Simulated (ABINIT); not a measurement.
# Beyond one shot: In2S3 (R-3c)

Aim: iterate the self-energy on In2S3 (R-3c) and follow the gap from cycle to cycle.

Method: PBEsol and many-body steps on it, plane waves, in ABINIT 10.8.3.

### 1. The structure

The structure is trigonal, space group R-3c (No. 167). Conventional cell: a = 6.561 Å, b = 6.561 Å, c = 17.570 Å, α = 90.00°, β = 90.00°, γ = 120.00°. Nearest to In lie 6 S at 2.51 to 2.75 Å. Nearest to S lie 4 In at 2.51 to 2.75 Å. Farther neighbours and most contacts between anions are not listed.

As a file:

```cif
data_structure
_symmetry_space_group_name_H-M 'P 1'
_symmetry_Int_Tables_number 1
_cell_length_a 6.9749
_cell_length_b 6.9749
_cell_length_c 6.9749
_cell_angle_alpha 56.111
_cell_angle_beta 56.111
_cell_angle_gamma 56.111
_cell_volume 218.33
loop_
_atom_site_label
_atom_site_type_symbol
_atom_site_fract_x
_atom_site_fract_y
_atom_site_fract_z
_atom_site_occupancy
In1 In 0.35500 0.35500 0.35500 1
In2 In 0.14500 0.14500 0.14500 1
In3 In 0.64500 0.64500 0.64500 1
In4 In 0.85500 0.85500 0.85500 1
S5 S 0.56000 0.94000 0.25000 1
S6 S 0.25000 0.56000 0.94000 1
S7 S 0.94000 0.25000 0.56000 1
S8 S 0.44000 0.06000 0.75000 1
S9 S 0.75000 0.44000 0.06000 1
S10 S 0.06000 0.75000 0.44000 1
```

The cell and positions come from the Crystallography Open Database and are kept as given unless a step says otherwise.

### 2. Empty states on the mesh, 2×2×2 mesh, 288 bands

This step: ABINIT 10.8.3; DFT, PBEsol, plane waves, norm-conserving pseudopotentials.

The sums over transitions need many empty states on a uniform mesh; this step solves for them.

run.abi reads:

```
acell 3*1.0 Angstrom
rprim 
  3.280500000020 1.893997558088 5.856666666700
  -3.280500000020 1.893997558088 5.856666666700
  0.000000000000 -3.787995116177 5.856666666700
ntypat 2
znucl 49 16
natom 10
typat 1 1 1 1 2 2 2 2 2 2
xred 
  0.355000000000 0.355000000000 0.355000000000
  0.145000000000 0.145000000000 0.145000000000
  0.645000000000 0.645000000000 0.645000000000
  0.855000000000 0.855000000000 0.855000000000
  0.560000000000 0.940000000000 0.250000000000
  0.250000000000 0.560000000000 0.940000000000
  0.940000000000 0.250000000000 0.560000000000
  0.440000000000 0.060000000000 0.750000000000
  0.750000000000 0.440000000000 0.060000000000
  0.060000000000 0.750000000000 0.440000000000
pp_dirpath "pseudos"
pseudos "In.upf, S.upf"
ecut 33
ngkpt 2 2 2
nshiftk 1
shiftk 0 0 0
kptopt 1
chksymbreak 0
iscf -2
irdden 1
istwfk *1
nband 288
nbdbuf 26
tolwfr 1e-09
nstep 60
prtvol 0
indata_prefix "in"
outdata_prefix "out"
tmpdata_prefix "tmp"
```

Command:

```console
OMP_NUM_THREADS=1 mpirun -n 8 abinit run.abi > log
```

Numbers of over 12 decimals in the logs are rounded to 6 here.

What it wrote:

```text
.Version 10.8.3 of ABINIT. v10.8.2 released Aug 2026.

 Symmetries : space group R-3 c (#167); Bravais hR (rhombohedral)
[... echo of the input left out ...]
== DATASET  1 ==================================================================
-   mpi_nproc: 8, omp_nthreads: 1 (-1 if OMP is not activated)
-    --> not optimal distribution: autoparal keyword recommended in input file <--

--- !DatasetInfo
iteration_state: {dtset: 1, }
dimensions: {natom: 10, nkpt: 4, mband: 288, nsppol: 1, nspinor: 1, nspden: 1, mpw: 13350, }
cutoff_energies: {ecut:  33.0, pawecutdg:  -1.0, }
[...]
2.02209    2.03791    2.04135    2.04135    2.05534    2.05535    2.07836    2.07853
   2.08215    2.08273    2.08410    2.08607    2.09263    2.10088    2.10313    2.11545
 prteigrs : prtvol=0 or 1, do not print more k-points.

== END DATASET(S) ==============================================================
================================================================================

 -outvars: echo values of variables after computation  --------
            nband         288
             nkpt           4
          spgroup         167
 [... the other variables as echoed above ...]

 Calculation completed.
```

Wall time 2.8 min (8 MPI ranks of AMD EPYC 9R45, shared host); peak memory 1.1 GiB; 22 min of CPU time.

Numbers from this step:

- gap: 0.6218 eV
- k of the valence top: 0.5, 0, 0
- k of the conduction bottom: 0, 0, 0
- least direct gap: 0.6974 eV
- k points computed: 4
- lowest point of the top converged band, above the valence top: 47.75 eV

On this mesh the gap is 0.622 eV.

The density comes from a self-consistent run that is not shown.

### 3. Screening, 2×2×2 mesh, 262 bands, screening to 106.1 eV

The RPA dielectric matrix is built and inverted for each q.

This step: RPA screening on PBEsol, plane waves, norm-conserving pseudopotentials.

run.abi: that of step 2 with these lines changed.

```diff
@@ -28,10 +28,11 @@
 chksymbreak 0
-iscf -2
-irdden 1
 istwfk *1
-nband 288
-nbdbuf 26
-tolwfr 1e-09
-nstep 60
-prtvol 0
+occopt 1
+irdwfk 1
+optdriver 3
+nband 262
+ecuteps 3.9
+inclvkb 2
+awtr 1
+symchi 1
 indata_prefix "in"
```

What it wrote:

```text
.Version 10.8.3 of ABINIT. v10.8.2 released Aug 2026.

 Symmetries : space group R-3 c (#167); Bravais hR (rhombohedral)
[... echo of the input left out ...]
== DATASET  1 ==================================================================
-   mpi_nproc: 8, omp_nthreads: 1 (-1 if OMP is not activated)

--- !DatasetInfo
iteration_state: {dtset: 1, }
dimensions: {natom: 10, nkpt: 4, mband: 262, nsppol: 1, nspinor: 1, nspden: 1, mpw: 13350, }
cutoff_energies: {ecut:  33.0, pawecutdg:  -1.0, }
electrons: {nelect:   1.20000000E+02, charge:   0.00000000E+00, occopt:   1.00000000E+00, tsmear:   1.00000000E-02, }

 SCREENING: Calculation of the susceptibility and dielectric matrices

 Based on a program developped by R.W. Godby, V. Olevano, G. Onida, and L. Reining.
 Incorporated in ABINIT by V. Olevano, G.-M. Rignanese, and M. Torrent.
.Using double precision arithmetic ; gwpc =  8

[... cell and pseudopotentials left out ...]
--------------------------------------------------------------------------------

 ==== K-mesh for the wavefunctions ====
 Number of points in the irreducible wedge :     4
[... list of points left out ...]
 Together with 12 symmetry operations and time-reversal symmetry
 yields     8 points in the full Brillouin Zone.

 ==== Q-mesh for the screening function ====
 Number of points in the irreducible wedge :     4
[... list of points left out ...]
 Together with 12 symmetry operations and time-reversal symmetry
 yields     8 points in the full Brillouin Zone.

 setmesh: FFT mesh size selected  =    48x   48x   48
          total number of points  =       110592

 vcoul_init : cutoff-mode = AUXILIARY_FUNCTION
 q-points for optical limit:   1
     1)      0.000010    0.000020    0.000030

- screening: taking advantage of time-reversal symmetry
- Maximum band index for partially occupied states nbvw = 60
- Remaining bands to be divided among processors   nbcw = 202
- Number of bands treated by each node ~25

 Number of electrons calculated from density =  120.0000; Expected =  120.0000
 average of density, n =  0.081445
 r_s =    1.4311
 omega_plasma =   27.5288 [eV]

 calculating chi0 at frequencies [eV] :
  1    0.000000E+00    0.000000E+00
  2    0.000000E+00    2.752880E+01

--------------------------------------------------------------------------------
  q-point number  1        q = ( 0.000000, 0.000000, 0.000000) [r.l.u.]
--------------------------------------------------------------------------------
[... chi0 elements left out ...]
 For q-point:  0.000010 0.000020 0.000030
  dielectric constant =  41.4278
  dielectric constant without local fields =  43.5924

  Average fulfillment of the sum rule on Im[epsilon] for q-point    1 :     49.05  [%]
[... wings left out ...]
  q-point number  2        q = ( 0.500000, 0.000000, 0.000000) [r.l.u.]
--------------------------------------------------------------------------------
[... chi0 elements left out ...]
  Average fulfillment of the sum rule on Im[epsilon] for q-point    2 :     52.74  [%]

 [... 2 further q-points ...]
```

The job ended after 99 s (8 MPI ranks; peak memory 7 GiB; 13 min of CPU time).

Numbers from this step:

```
ε∞ with local fields, on this mesh, along the program's q direction : 41.43
the same without local fields                                       : 43.59
plasma frequency                                                    : 27.53 eV
plane waves in the screening matrix                                 : 549
```

Local fields lower ε∞ by 5 %. On a Γ-centred mesh this coarse the value itself is usually too large, while a short band sum pulls it down.

### 4. G0W0

The self-energy is evaluated for the states that the input lists, and the levels follow from it, in one-shot runs by the linearised quasiparticle equation.

This step: G0W0 on PBEsol, plane waves, norm-conserving pseudopotentials.

run.abi: that of step 3 with these lines changed.

```diff
@@ -31,8 +31,17 @@
 irdwfk 1
-optdriver 3
+optdriver 4
 nband 262
+gwcalctyp 0
+ecutsigx 33
+symsigma 1
+nkptgw 2
+kptgw 
+  0.5000000000 0.0000000000 0.0000000000
+  0.0000000000 0.0000000000 0.0000000000
+bdgw 
+  59 62
+  59 62
 ecuteps 3.9
-inclvkb 2
-awtr 1
-symchi 1
+irdscr 1
+ppmodel 1
 indata_prefix "in"
```

What it wrote:

```text
.Version 10.8.3 of ABINIT. v10.8.2 released Aug 2026.

 Symmetries : space group R-3 c (#167); Bravais hR (rhombohedral)
[... echo of the input left out ...]
== DATASET  1 ==================================================================
-   mpi_nproc: 8, omp_nthreads: 1 (-1 if OMP is not activated)

--- !DatasetInfo
iteration_state: {dtset: 1, }
dimensions: {natom: 10, nkpt: 4, mband: 262, nsppol: 1, nspinor: 1, nspden: 1, mpw: 13350, }
cutoff_energies: {ecut:  33.0, pawecutdg:  -1.0, }
electrons: {nelect:   1.20000000E+02, charge:   0.00000000E+00, occopt:   1.00000000E+00, tsmear:   1.00000000E-02, }

 SIGMA: Calculation of the GW corrections

 Based on a program developped by R.W. Godby, V. Olevano, G. Onida, and L. Reining.
 Incorporated in ABINIT by V. Olevano, G.-M. Rignanese, and M. Torrent.
.Using double precision arithmetic ; gwpc =  8

[... cell and pseudopotentials left out ...]
--------------------------------------------------------------------------------

 ==== K-mesh for the wavefunctions ====
 Number of points in the irreducible wedge :     4
[... list of points left out ...]
 Together with 12 symmetry operations and time-reversal symmetry
 yields     8 points in the full Brillouin Zone.

 ==== Q-mesh for screening function ====
 Number of points in the irreducible wedge :     4
[... list of points left out ...]
 Together with 12 symmetry operations and time-reversal symmetry
 yields     8 points in the full Brillouin Zone.

 vcoul_init : cutoff-mode = AUXILIARY_FUNCTION
 q-points for optical limit:   1
     1)      0.000010    0.000020    0.000030
 setmesh: FFT mesh size selected  =    72x   72x   72
          total number of points  =       373248

 Number of electrons calculated from density =  120.0000; Expected =  120.0000
 average of density, n =  0.081445
 r_s =    1.4311
 omega_plasma =   27.5288 [eV]

 === KS Band Gaps ===
  >>>> For spin  1
   Minimum direct gap =   0.6976 [eV], located at k-point      :   0.0000  0.0000  0.0000
   Fundamental gap    =   0.6219 [eV], Top of valence bands at :   0.5000  0.0000  0.0000
                                       Bottom of conduction at :   0.0000  0.0000  0.0000
 SIGMA fundamental parameters:
 PLASMON POLE MODEL  1
 number of plane-waves for SigmaX                13277
 number of plane-waves for SigmaC and W            549
 number of plane-waves for wavefunctions         13277
 number of bands                                   262
 number of independent spin polarizations            1
 number of spinorial components                      1
 number of k-points in IBZ                           4
 number of q-points in IBZ                           4
 number of symmetry operations                      12
 number of k-points in BZ                            8
 number of q-points in BZ                            8
 number of frequencies for dSigma/dE                 9
 frequency step for dSigma/dE [eV]                0.25
 number of omega for Sigma on real axis              0
 max omega for Sigma on real axis  [eV]           0.00
 zcut for avoiding poles [eV]                     0.10

 EPSILON^-1 parameters (SCR file):
 dimension of the eps^-1 matrix on file            549
 dimension of the eps^-1 matrix used               549
 number of plane-waves for wavefunctions         13277
 number of bands                                   262
 number of q-points in IBZ                           4
 number of frequencies                               2
 number of real frequencies                          1
 number of imag frequencies                          1

 matrix elements of self-energy operator (all in [eV])

 Perturbative Calculation

--- !SelfEnergy_ee
iteration_state: {dtset: 1, }
kpoint     : [   0.500,    0.000,    0.000, ]
spin       : 1
KS_gap     :    2.403
QP_gap     :    3.190
Delta_QP_KS:    0.787
data: !SigmaeeData |
     Band     E0 <VxcDFT>   SigX SigC(E0)      Z dSigC/dE  Sig(E)    E-E0       E
       59   4.609 -13.432 -15.824   2.283   0.774  -0.292 -13.516  -0.085   4.524
       60   4.609 -13.432 -15.824   2.283   0.774  -0.292 -13.516  -0.085   4.524
       61   7.012 -12.716  -8.745  -3.091   0.798  -0.252 -12.013   0.702   7.715
       62   7.012 -12.716  -8.745  -3.091   0.798  -0.252 -12.013   0.702   7.715

--- !SelfEnergy_ee
iteration_state: {dtset: 1, }
kpoint     : [   0.000,    0.000,    0.000, ]
spin       : 1
KS_gap     :    0.698
QP_gap     :    1.676
Delta_QP_KS:    0.978
data: !SigmaeeData |
     Band     E0 <VxcDFT>   SigX SigC(E0)      Z dSigC/dE  Sig(E)    E-E0       E
       59   4.533 -13.218 -15.668   2.331   0.773  -0.294 -13.310  -0.092   4.441
       60   4.533 -13.218 -15.668   2.331   0.773  -0.294 -13.310  -0.092   4.441
       61   5.231 -13.694  -9.497  -3.093   0.803  -0.246 -12.808   0.886   6.117
       62   6.999 -12.982  -9.267  -2.885   0.792  -0.262 -12.324   0.657   7.656

== END DATASET(S) ==============================================================
================================================================================

 -outvars: echo values of variables after computation  --------
           etotal      0.0000000000E+00
            nband         262
             nkpt           4
          spgroup         167
 [... the other variables as echoed above ...]

 Calculation completed.
```

Wall time 16 s (8 MPI ranks); peak memory 3.8 GiB; 2.1 min of CPU time.

Numbers from this step:

| Property | Result |
| --- | --- |
| G0W0 gap on the points computed | 1.593 eV |
| starting gap on the mesh | 0.6218 eV |
| k of the valence top | 0.5, 0, 0 |
| k of the conduction bottom | 0, 0, 0 |
| Z at the valence top | 0.774 |
| Z at the conduction bottom | 0.803 |
| least direct G0W0 gap on the computed points | 1.676 eV |

The gap on the mesh goes from 0.62 eV to 1.59 eV, a correction of +0.97 eV.

### 5. evGW0, cycle 1

This step: evGW0 on PBEsol, plane waves, norm-conserving pseudopotentials.

run.abi: that of step 4 with these lines changed.

```diff
@@ -33,12 +33,16 @@
 nband 262
-gwcalctyp 0
+gwcalctyp 10
 ecutsigx 33
 symsigma 1
-nkptgw 2
+nkptgw 4
 kptgw 
+  0.0000000000 0.0000000000 0.0000000000
   0.5000000000 0.0000000000 0.0000000000
-  0.0000000000 0.0000000000 0.0000000000
+  0.5000000000 0.5000000000 0.0000000000
+  0.5000000000 0.5000000000 0.5000000000
 bdgw 
-  59 62
-  59 62
+  43 70
+  43 70
+  43 70
+  43 70
 ecuteps 3.9
```

What it wrote:

```text
.Version 10.8.3 of ABINIT. v10.8.2 released Aug 2026.

 Symmetries : space group R-3 c (#167); Bravais hR (rhombohedral)
[... echo of the input left out ...]
== DATASET  1 ==================================================================
-   mpi_nproc: 8, omp_nthreads: 1 (-1 if OMP is not activated)

--- !DatasetInfo
iteration_state: {dtset: 1, }
dimensions: {natom: 10, nkpt: 4, mband: 262, nsppol: 1, nspinor: 1, nspden: 1, mpw: 13350, }
cutoff_energies: {ecut:  33.0, pawecutdg:  -1.0, }
electrons: {nelect:   1.20000000E+02, charge:   0.00000000E+00, occopt:   1.00000000E+00, tsmear:   1.00000000E-02, }

 SIGMA: Calculation of the GW corrections

 Based on a program developped by R.W. Godby, V. Olevano, G. Onida, and L. Reining.
 Incorporated in ABINIT by V. Olevano, G.-M. Rignanese, and M. Torrent.
.Using double precision arithmetic ; gwpc =  8

[... cell and pseudopotentials left out ...]
--------------------------------------------------------------------------------

 ==== K-mesh for the wavefunctions ====
 Number of points in the irreducible wedge :     4
[... list of points left out ...]
 Together with 12 symmetry operations and time-reversal symmetry
 yields     8 points in the full Brillouin Zone.

 ==== Q-mesh for screening function ====
 Number of points in the irreducible wedge :     4
[... list of points left out ...]
 Together with 12 symmetry operations and time-reversal symmetry
 yields     8 points in the full Brillouin Zone.

 vcoul_init : cutoff-mode = AUXILIARY_FUNCTION
 q-points for optical limit:   1
     1)      0.000010    0.000020    0.000030
 setmesh: FFT mesh size selected  =    72x   72x   72
          total number of points  =       373248

 Number of electrons calculated from density =  120.0000; Expected =  120.0000
[...]
--- !SelfEnergy_ee
iteration_state: {dtset: 1, }
kpoint     : [   0.500,    0.500,    0.000, ]
spin       : 1
KS_gap     :    2.759
QP_gap     :    3.555
Delta_QP_KS:    0.795
data: !SigmaeeData |
     Band     E_DFT   <VxcDFT>   E(N-1)  <Hhartree>   SigX  SigC[E(N-1)]    Z     dSigC/dE  Sig[E(N)]  DeltaE  E(N)_pert E(N)_diago
[...]
--- !SelfEnergy_ee
iteration_state: {dtset: 1, }
kpoint     : [   0.500,    0.500,    0.500, ]
spin       : 1
KS_gap     :    2.360
QP_gap     :    3.187
Delta_QP_KS:    0.827
data: !SigmaeeData |
     Band     E_DFT   <VxcDFT>   E(N-1)  <Hhartree>   SigX  SigC[E(N-1)]    Z     dSigC/dE  Sig[E(N)]  DeltaE  E(N)_pert E(N)_diago
[...]
69    10.860   -12.082    10.860    22.942    -6.936    -4.089     0.800    -0.251   -11.237     0.845    11.705    11.917
       70    10.860   -12.082    10.860    22.942    -6.936    -4.089     0.800    -0.251   -11.237     0.845    11.705    11.917

 New Fermi energy :        1.990792E-01 Ha ,    5.417220E+00 eV

 === QP Band Gaps ===
  >>>> For spin  1
   Minimum direct gap =   1.9203 [eV], located at k-point      :   0.0000  0.0000  0.0000
   Fundamental gap    =   1.8351 [eV], Top of valence bands at :   0.5000  0.0000  0.0000
                                       Bottom of conduction at :   0.0000  0.0000  0.0000

 writing QP data on file : out_QPS

 Convergence of QP corrections
 >>>>> For spin  1 <<<<<
.  kptgw no:  1; Maximum DeltaE = (   0.000   0.000) for band index: 19
.  kptgw no:  2; Maximum DeltaE = (  -0.236  -0.001) for band index: 21
.  kptgw no:  3; Maximum DeltaE = (  -0.159   0.000) for band index: 22
.  kptgw no:  4; Maximum DeltaE = (  -0.180  -0.000) for band index: 26

== END DATASET(S) ==============================================================
================================================================================

 -outvars: echo values of variables after computation  --------
           etotal      0.0000000000E+00
            nband         262
             nkpt           4
          spgroup         167
 [... the other variables as echoed above ...]

 Calculation completed.
```

Elapsed: 3.1 min, on 8 MPI ranks; peak memory 9.6 GiB.

This step gave:

```
quasiparticle gap on the mesh                         : 1.835 eV
gap of the density functional on the mesh             : 0.6218 eV
k of the valence top                                  : 0.5, 0, 0
k of the conduction bottom                            : 0, 0, 0
Z at the valence top                                  : 0.774
Z at the conduction bottom                            : 0.803
least direct quasiparticle gap on the computed points : 1.921 eV
```

Against G0W0 in ABINIT (2×2×2 mesh, 262 bands, screening to 106.1 eV, Godby-Needs plasmon pole), the gap moves by +0.242 eV. This first cycle still uses the starting levels; it takes the full correction, at all points of the mesh, and its linearised value is 1.593 eV.

### 6. evGW0, cycle 2

The corrected levels of the last cycle go back in.

run.abi: that of step 5 with these lines changed.

```diff
@@ -50,2 +50,3 @@
 ppmodel 1
+irdqps 1
 indata_prefix "in"
```

What it wrote:

```text
.Version 10.8.3 of ABINIT. v10.8.2 released Aug 2026.

 Symmetries : space group R-3 c (#167); Bravais hR (rhombohedral)
[... echo of the input left out ...]
== DATASET  1 ==================================================================
-   mpi_nproc: 8, omp_nthreads: 1 (-1 if OMP is not activated)

--- !DatasetInfo
iteration_state: {dtset: 1, }
dimensions: {natom: 10, nkpt: 4, mband: 262, nsppol: 1, nspinor: 1, nspden: 1, mpw: 13350, }
cutoff_energies: {ecut:  33.0, pawecutdg:  -1.0, }
[...]
.  kptgw no:  2; Maximum DeltaE = (   0.051  -0.001) for band index: 21
.  kptgw no:  3; Maximum DeltaE = (   0.032   0.000) for band index: 22
.  kptgw no:  4; Maximum DeltaE = (   0.029  -0.000) for band index: 27

== END DATASET(S) ==============================================================
================================================================================

 -outvars: echo values of variables after computation  --------
           etotal      0.0000000000E+00
            nband         262
             nkpt           4
          spgroup         167
 [... the other variables as echoed above ...]

 Calculation completed.
```

Elapsed: 3.2 min, on 8 MPI ranks; peak memory 9.6 GiB; 25 min of CPU time.

This step gave:

```
quasiparticle gap on the mesh                         : 1.679 eV
gap of the density functional on the mesh             : 0.6218 eV
k of the valence top                                  : 0.5, 0, 0
k of the conduction bottom                            : 0, 0, 0
least direct quasiparticle gap on the computed points : 1.763 eV
```

Against the cycle before, the gap moves by −0.156 eV.

(Continued in part 2 of 3.)

[Paths, hosts, dates, memory and timing lines, banners, echoed tables and standing remarks are left out of the program output.]

[Logs are printed without paths, hosts, clocks, repeated set-up lines and the standing remarks that a program may print on its own settings, such as how far it seeks lower states.]

[Runs of the session that timed out or met a known fault of the program may be left out.]

[Hosts, paths, dates, database ids (printed as entryN), source tags and the programs' standing remarks are cut or masked in the printed files.]

[G0W0 gaps are taken among the corrected bands and points alone; a level outside them can change the order at an edge.]

[Where the unnamed code stands beside ABINIT at settings called matched, ABINIT's density can come from a denser mesh and the files from another edition; pairs whose starting gaps differed by over 0.03 eV were left out, so agreement reads better than it is.]
